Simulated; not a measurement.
# The vacancy V_O (site 1) in LiLaO2 (P2_1/c) at charge 0, part 2 of 2

Aim: the structure, spin and electronic states of V_O (site 1) in LiLaO2 (P2_1/c) with charge 0. The model is a cell of 64 host atoms with 1 O taken out.

Plane-wave PAW DFT, PBEsol; relaxation and single points of a defect supercell.

So far: Starting point; Relaxation, PBEsol.

## (3) Single point on the relaxed structure

Level of this step: plane-wave PAW DFT, PBEsol; single point of a neutral defect supercell on the structure relaxed with PBEsol.

Defect states can disperse in a cell of this size, so the energy is taken again at a 2×2×2 shifted mesh, on the relaxed structure. This run also reports how far each state near the gap is spread.

The sampling is now a 2×2×2 shifted mesh.

Input file q0.point/input.yaml:

```yaml
crystal:
  checkpoint: "../q0.relax.run"
  host: checkpoint
basis:
  ecutwfc: 420
  xc_grid: 2
hamiltonian:
  xc: pbesol
kpoints:
  mp_grid: { grid: [2, 2, 2], shift: [0.5, 0.5, 0.5] }
scf:
  occupations: { method: fermi_dirac, width: 0.01 }
  max_iter: 100
output:
  forces: true
  eigenvalues: true
  charged_corrections:
    epsilon: [4.5, 4.58, 4.51]
    static_epsilon: [[20.94, 0.0, 1.74], [0.0, 19.87, 0.0], [1.74, 0.0, 23.55]]
    defect_position: [0.416717, 0.315001, 0.528692]
  eigenstates: { localisation: true }
  populations: true
  band_densities: [{ bands: [v1, v1] }, { bands: [c1, c1] }]
  write_density: true
  write_potential: true
  volumetric_format: npy
checkpoint:
  read: "../q0.relax.run"
  write: "../q0.point.run"
  compress: false
  write_wavefunctions: false
  write_every: 100000
```

Command:

```bash
dft run input.yaml --threads 4 --pin off --max-ram 7536MiB --backend cpu --events-out ev --progress --plain --runs-dir out
```

Numbers of over 12 decimals in the logs are rounded to 6 here.

Log:

```text
[...]
crystal.checkpoint: the structure is that of <dir>, a `relax` run, at its step 10: its result, under pbesol at a charge of 0 e; 63 atoms read, 0 with a starting moment; crystal.structure_sha256 for this input is
La: projections on atomic orbitals take those of the free atom [Kr 4d10] 4f0 5s2 5p6 5d1 6s2, of charge +0.00 (hamiltonian.pseudopotentials.projection_atoms); the dataset's partial waves leave at most 1.9e-5 of an orbital's norm unspanned inside its sphere
[...]
Crystal: 63 atoms, lattice volume = 819.245 Å³
Basis set: ecut = 420 eV, 16015 PW (Γ), exchange–correlation on 150×128×150 points (8 copies of the dense FFT grid, shifted against one another)
Bands: 268, of which v1, the nominal top of the filled ones, is band 205 counted from 1 (204 counted from 0)
Symmetry: 1 space group operations
[...]
k-points: 4 of 8 (time reversal used)
[...]
Stability of the state it starts from, as read at its close in the unpolarized treatment: not read negative (Ritz values of 1 − χ₀K, real part plus size of imaginary part, from 1.1 to 1.3, by its mixing steps under no symmetry)
[...]
iter 1 solved again at ethr=4.69e-7 eV; its pass at ethr=3.10e-3 eV (dr2=1.92e-3 eV) is discarded
[...]
SCF iter   7: F=-119311.920187 eV  HF=-119311.920187 eV  |F-HF|=6.40e-10  |Δ(HF+E_count)|=   2.69e-8  Δρ=7.75e-7  dr2=6.44e-9  ethr=2.44e-11  ⟨swp⟩=9.0  Hψ=5662  notcnv=0
SCF 1 converged in 7 iterations: F = -119311.920187 eV  dr2 = 6.44e-9
[...]
SCF converged after 7 iterations
Free energy (F): -119311.920187 eV
[...]
Internal energy: -119311.920187 eV  (E = F + TS)
E sigma→0 (E₀):  -119311.920187 eV
Fermi energy:    11.805911 eV
[...]
--- Forces (eV/Å), atoms counted from 1 ---
  atom   1  Li    -0.00302614    -0.01399470     0.00099255
  atom   2  Li     0.00072008     0.00375700    -0.00189012
  [... 4 atoms left out ...]
  atom   7  Li     0.00686543     0.00136403     0.00277960
  [... 4 atoms left out ...]
  atom  12  Li     0.00370845    -0.00409943     0.00203149
  [... 4 atoms left out ...]
  atom  17  La     0.01767919    -0.02472906    -0.00841950
  [... 5 atoms left out ...]
  atom  23  La    -0.00783750     0.02348219     0.00044156
  [... 1 atom left out ...]
  atom  25  La     0.00317153     0.00347688    -0.02081034
  [... 7 atoms left out ...]
  atom  33  O      0.00112570     0.00626463     0.00380963
  [... 6 atoms left out ...]
  atom  40  O     -0.00988702     0.01109779    -0.00411869
  [... 1 atom left out ...]
  atom  42  O      0.00218565    -0.00681838     0.01578792
  [... 6 atoms left out ...]
  atom  49  O     -0.02118778     0.01085329    -0.00012922
  [... 14 atoms left out ...]
  max |Σ_I F_I| component: 1.18e-5 eV/Å
--- Band table (eV) ---
[...]
[... further k-points left out ...]
--- Löwdin populations: 63 sites ---
  site symbol       q [e]
     0     Li      2.4042
     1     Li      2.2591
  [... 4 atoms left out ...]
     6     Li      2.3255
  [... 4 atoms left out ...]
    11     Li      2.2901
  [... 4 atoms left out ...]
    16     La     10.3565
  [... 5 atoms left out ...]
    22     La     10.3664
  [... 1 atom left out ...]
    24     La     10.3648
  [... 7 atoms left out ...]
    32      O      6.6556
  [... 6 atoms left out ...]
    39      O      6.6655
  [... 1 atom left out ...]
    41      O      6.6417
  [... 6 atoms left out ...]
    48      O      6.7262
  [... 14 atoms left out ...]
  spilling = 0.004619 (of n_electrons = 410.000000)
--- Band densities, each state counted as filled ---
  window                                       electrons  max residual (eV)  cut levels
  bands: [v1, v1]                               2.000000             2.0e-9           0
  bands: [c1, c1]                               2.000000             4.6e-4           0
```

It took 72 s on 4 threads of Arm Neoverse V2, shared host; peak memory 4.2 GiB.

Under PBEsol at a 2×2×2 shifted mesh the largest force component on this structure is 0.02 eV/Å.

From eigenstates.tsv, first k-point; energies on the run's zero. The participation number counts the atoms that a state is spread over, of 63; bands count from 0.

```
spin  band  energy (eV)  occupation  participation  largest share on  share
both   199        8.242        2.00           30.7               O61   0.07
both   200        8.276        2.00           30.5               O43   0.06
both   201        8.279        2.00           29.7               O48   0.07
both   202        8.390        2.00           29.3               O60   0.07
both   203        8.431        2.00           30.8               O61   0.06
both   204       11.396        2.00            9.0               Li1   0.24
both   205       12.274        0.00           24.3              La23   0.12
both   206       12.584        0.00           40.5              La24   0.06
both   207       12.615        0.00           37.7              La32   0.06
both   208       12.637        0.00           40.4              La28   0.06
both   209       12.731        0.00           35.5              La25   0.06
```

Under PBEsol at the first k-point of a 2×2×2 shifted mesh, the highest filled state is spread over 9 of 63 atoms, and the lowest empty one, 0.88 eV above it, is spread over 24 of 63 atoms.

Löwdin populations of the atoms near the centre, and their excess over far atoms of the same element, which can also hold differences between inequivalent host sites (the log counts sites from 0):

```
atom  distance from the centre (Å)  electrons  excess
 Li1                          1.99      2.404   0.146
 Li7                          2.07      2.326   0.067
La23                          2.50     10.366   0.123
La25                          2.52     10.365   0.121
La17                          2.59     10.356   0.113
Li12                          2.79      2.290   0.032
 O40                          2.99      6.666  -0.033
 O49                          3.07      6.726   0.028
```

Smooth density of the highest filled band in the bc plane at fractional x = 0.417, through the centre, with atoms of La and O within 0.45 Å of it.

Values in units of 1e-2 Å⁻³, 13 rows by 16 columns, each cell a mean:
```
0.0 0.0 0.0 0.1 0.1 0.0 0.0 0.0 0.0 0.0 0.0 0.0 0.0 0.0 0.0 0.0
0.0 0.0 0.0 0.0 0.0 0.0 0.0 0.0 0.0 0.0 0.1 0.1 0.1 0.0 0.0 0.0
0.0 0.0 0.0 0.0 0.0 0.0 0.0 0.0 0.0 0.0 0.2 0.3 0.1 0.0 0.0 0.0
0.0 0.0 0.0 0.1 0.4 0.8 0.9 0.3 0.5 1.2 0.1 0.1 0.1 0.2 0.1 0.0
0.0 0.0 0.2 1.1 3.0 4.5 4.5 2.4 0.6 1.5 0.4 0.0 0.1 0.4 0.1 0.0
0.0 0.1 1.1 4.1 7.4 8.7 7.9 5.0 1.3 0.1 0.0 0.0 0.0 0.0 0.0 0.0
0.0 0.2 2.3 6.7 9.5 9.7 7.6 3.9 1.0 0.1 0.0 0.0 0.1 0.1 0.1 0.0
0.2 0.2 2.4 6.0 7.8 6.8 3.5 1.1 0.2 0.0 0.0 0.1 0.1 0.1 0.1 0.1
0.3 0.3 2.0 3.7 3.6 1.8 0.4 0.0 0.0 0.0 0.0 0.0 0.1 0.1 0.3 0.2
0.1 0.2 1.1 1.1 0.5 0.3 0.1 0.0 0.0 0.0 0.0 0.0 0.0 0.0 0.0 0.1
0.3 0.2 0.1 0.0 0.1 0.5 0.0 0.0 0.0 0.0 0.0 0.0 0.0 0.0 0.0 0.1
0.0 0.0 0.1 0.0 0.0 0.1 0.1 0.0 0.0 0.0 0.0 0.0 0.0 0.1 0.0 0.0
0.0 0.0 0.0 0.1 0.1 0.0 0.0 0.0 0.0 0.0 0.0 0.0 0.2 0.3 0.0 0.0
```
Columns run along b (9.6 Å), rows up along c (11.0 Å). Atoms in or near the plane, at fractional coordinates: La at (0.25, 0.93), La at (0.75, 0.43), O at (0.45, 0.84), O at (0.95, 0.34), O at (0.30, 0.17), O at (0.81, 0.68), O at (0.82, 0.03).

Smooth density of the lowest empty band in the bc plane at fractional x = 0.417, through the centre, with atoms of La and O within 0.45 Å of it.

Values in units of 1e-2 Å⁻³, 13 rows by 16 columns, each cell a mean:
```
0.0 0.1 0.1 0.4 0.5 0.2 0.1 0.1 0.2 0.2 0.1 0.0 0.1 0.1 0.0 0.0
0.0 0.0 0.2 0.2 0.3 0.2 0.1 0.1 0.1 0.0 0.1 0.1 0.0 0.0 0.0 0.0
0.0 0.0 0.1 0.1 0.1 0.1 0.1 0.2 0.1 0.0 0.1 0.1 0.1 0.0 0.0 0.0
0.0 0.0 0.0 0.1 0.4 0.8 1.3 1.4 0.7 0.1 0.1 0.1 0.2 0.5 0.1 0.0
0.2 0.3 0.6 1.4 2.3 2.7 2.6 1.9 0.5 0.9 0.5 0.1 0.1 0.3 0.1 0.1
0.6 1.1 2.0 2.5 2.1 1.4 0.7 0.2 0.6 1.0 0.7 0.5 0.3 0.1 0.2 0.4
0.4 0.8 0.8 0.5 0.3 0.2 0.2 0.3 0.4 0.3 0.3 0.7 0.8 0.2 0.2 0.2
0.1 0.1 0.6 1.2 1.3 1.1 0.5 0.2 0.0 0.0 0.2 0.5 0.5 0.1 0.1 0.1
0.1 0.5 2.0 2.6 2.0 1.0 0.2 0.0 0.0 0.1 0.3 0.2 0.0 0.1 0.2 0.3
0.1 0.6 1.8 1.4 0.6 0.2 0.1 0.1 0.0 0.0 0.0 0.0 0.0 0.0 0.0 0.1
0.3 0.5 0.3 0.1 0.2 0.4 0.1 0.0 0.0 0.0 0.0 0.0 0.0 0.0 0.1 0.1
0.2 0.7 0.5 0.2 0.1 0.2 0.2 0.2 0.3 0.3 0.2 0.1 0.0 0.2 0.1 0.0
0.1 0.3 0.4 0.6 0.3 0.2 0.4 0.4 0.4 0.5 0.3 0.1 0.2 0.5 0.0 0.0
```
Columns run along b (9.6 Å), rows up along c (11.0 Å). Atoms in or near the plane, at fractional coordinates: La at (0.25, 0.93), La at (0.75, 0.43), O at (0.45, 0.84), O at (0.95, 0.34), O at (0.30, 0.17), O at (0.81, 0.68), O at (0.82, 0.03).

Valence density in the bc plane at fractional x = 0.417, through the centre, with atoms of La and O within 0.45 Å of it. It is the smooth field of the valence electrons, not physical close to the nuclei.

Values in e/Å³, 13 rows by 16 columns, each cell a mean:
```
0.0 0.1 0.4 1.5 1.6 1.4 0.4 0.3 0.4 0.2 0.1 0.3 1.0 0.8 0.2 0.0
0.1 0.1 0.4 1.0 1.0 0.4 0.6 2.8 2.1 0.3 0.1 0.1 0.1 0.1 0.1 0.0
0.1 0.1 0.1 0.2 0.1 0.1 0.5 1.3 0.6 0.2 0.1 0.1 0.1 0.3 0.2 0.1
0.4 0.3 0.2 0.1 0.1 0.1 0.1 0.1 0.4 0.8 0.5 0.2 1.3 3.7 1.3 0.2
0.1 0.1 0.1 0.1 0.1 0.1 0.1 0.2 0.7 0.8 0.4 0.3 1.6 2.2 0.5 0.1
0.0 0.0 0.0 0.1 0.1 0.1 0.1 0.1 0.2 0.1 0.1 0.2 0.5 0.5 0.2 0.1
0.1 0.1 0.1 0.1 0.1 0.1 0.1 0.1 0.0 0.1 0.2 1.1 1.5 1.5 0.5 0.1
1.5 0.3 0.1 0.1 0.1 0.1 0.1 0.0 0.1 0.1 0.5 1.5 1.6 1.0 0.4 1.4
1.5 0.2 0.1 0.1 0.1 0.1 0.1 0.1 0.1 0.1 0.2 0.4 0.4 0.2 0.8 2.9
0.3 0.4 0.3 0.1 0.4 1.1 0.6 0.1 0.1 0.2 0.2 0.1 0.1 0.1 0.2 0.3
0.7 1.0 0.5 0.3 2.1 4.2 1.0 0.1 0.5 0.2 0.2 0.1 0.1 0.1 0.1 0.2
0.4 0.4 0.1 0.2 0.7 0.7 0.2 0.1 0.0 0.1 0.1 0.1 0.4 1.2 0.6 0.3
0.1 0.1 0.1 0.5 1.1 1.0 0.3 0.1 0.0 0.0 0.1 0.4 3.3 5.4 1.1 0.1
```
Columns run along b (9.6 Å), rows up along c (11.0 Å). Atoms in or near the plane, at fractional coordinates: La at (0.25, 0.93), La at (0.75, 0.43), O at (0.45, 0.84), O at (0.95, 0.34), O at (0.30, 0.17), O at (0.81, 0.68), O at (0.82, 0.03).

From the caveats of place-levels on the PBEsol run of this state at a 2×2×2 shifted mesh, each cut to its opening words:

- charge 0: its displacements don't fall off away from the defect: farther atoms stand 0.053 Å off the host's places

## (4) What came out

```yaml
charge: 0
total_moment: none, the run has no spin polarisation
energy_gained_in_the_first_finished_relaxation_of_this_state_as_set_up: 0.81 eV, from the randomly displaced start
largest_displacement_from_the_ideal_sites: 0.10 Å
atoms_nearest_to_the_centre: Li 1.99, Li 2.07, La 2.50, La 2.52, La 2.59, Li 2.79 Å
highest_filled_state_at_the_first_k_point: spread over 9 of 63 atoms
lowest_empty_state_at_the_first_k_point: 0.88 eV above it, spread over 24 of 63 atoms
```

What this shows: At charge 0 the cell relaxes by 0.81 eV from its start (a figure that depends in part on that start) in its first finished relaxation; after the last one (PBEsol) atoms stand up to 0.10 Å from the ideal sites; at the first k-point the highest filled state is spread over 9 of 63 atoms and the lowest empty one lies 0.88 eV above it. place-levels (PBEsol) holds charge 0 at 0 μB (lowest) and 2 μB (0.39 eV over the lowest), and puts (+1/0) at 2.95 eV and (0/−1) at 3.62 eV above the valence top, with a gap of 3.74 eV. The energy fell by 0.807 eV from the randomly displaced start; against the sites as typed, La23 ends farthest off, by 0.10 Å, once the mean shift is taken out. What this leaves open: PBEsol makes the gap too small and tends to spread out bound carriers; spin–orbit coupling, which can matter with heavy atoms, is left out.

[Logs are printed without paths, hosts, clocks, repeated set-up lines and the standing remarks that a program may print on its own settings, such as how far it seeks lower states.]

[Hosts, paths, dates, database ids (printed as entryN), source tags and the programs' standing remarks are cut or masked in the printed files.]

[A defect's name tells the site on which it was built; relaxed atoms can leave that site.]

[For some hosts the program warned that the k-mesh of the response run may be too coarse for force constants and the static dielectric constant; such warnings are not shown here.]
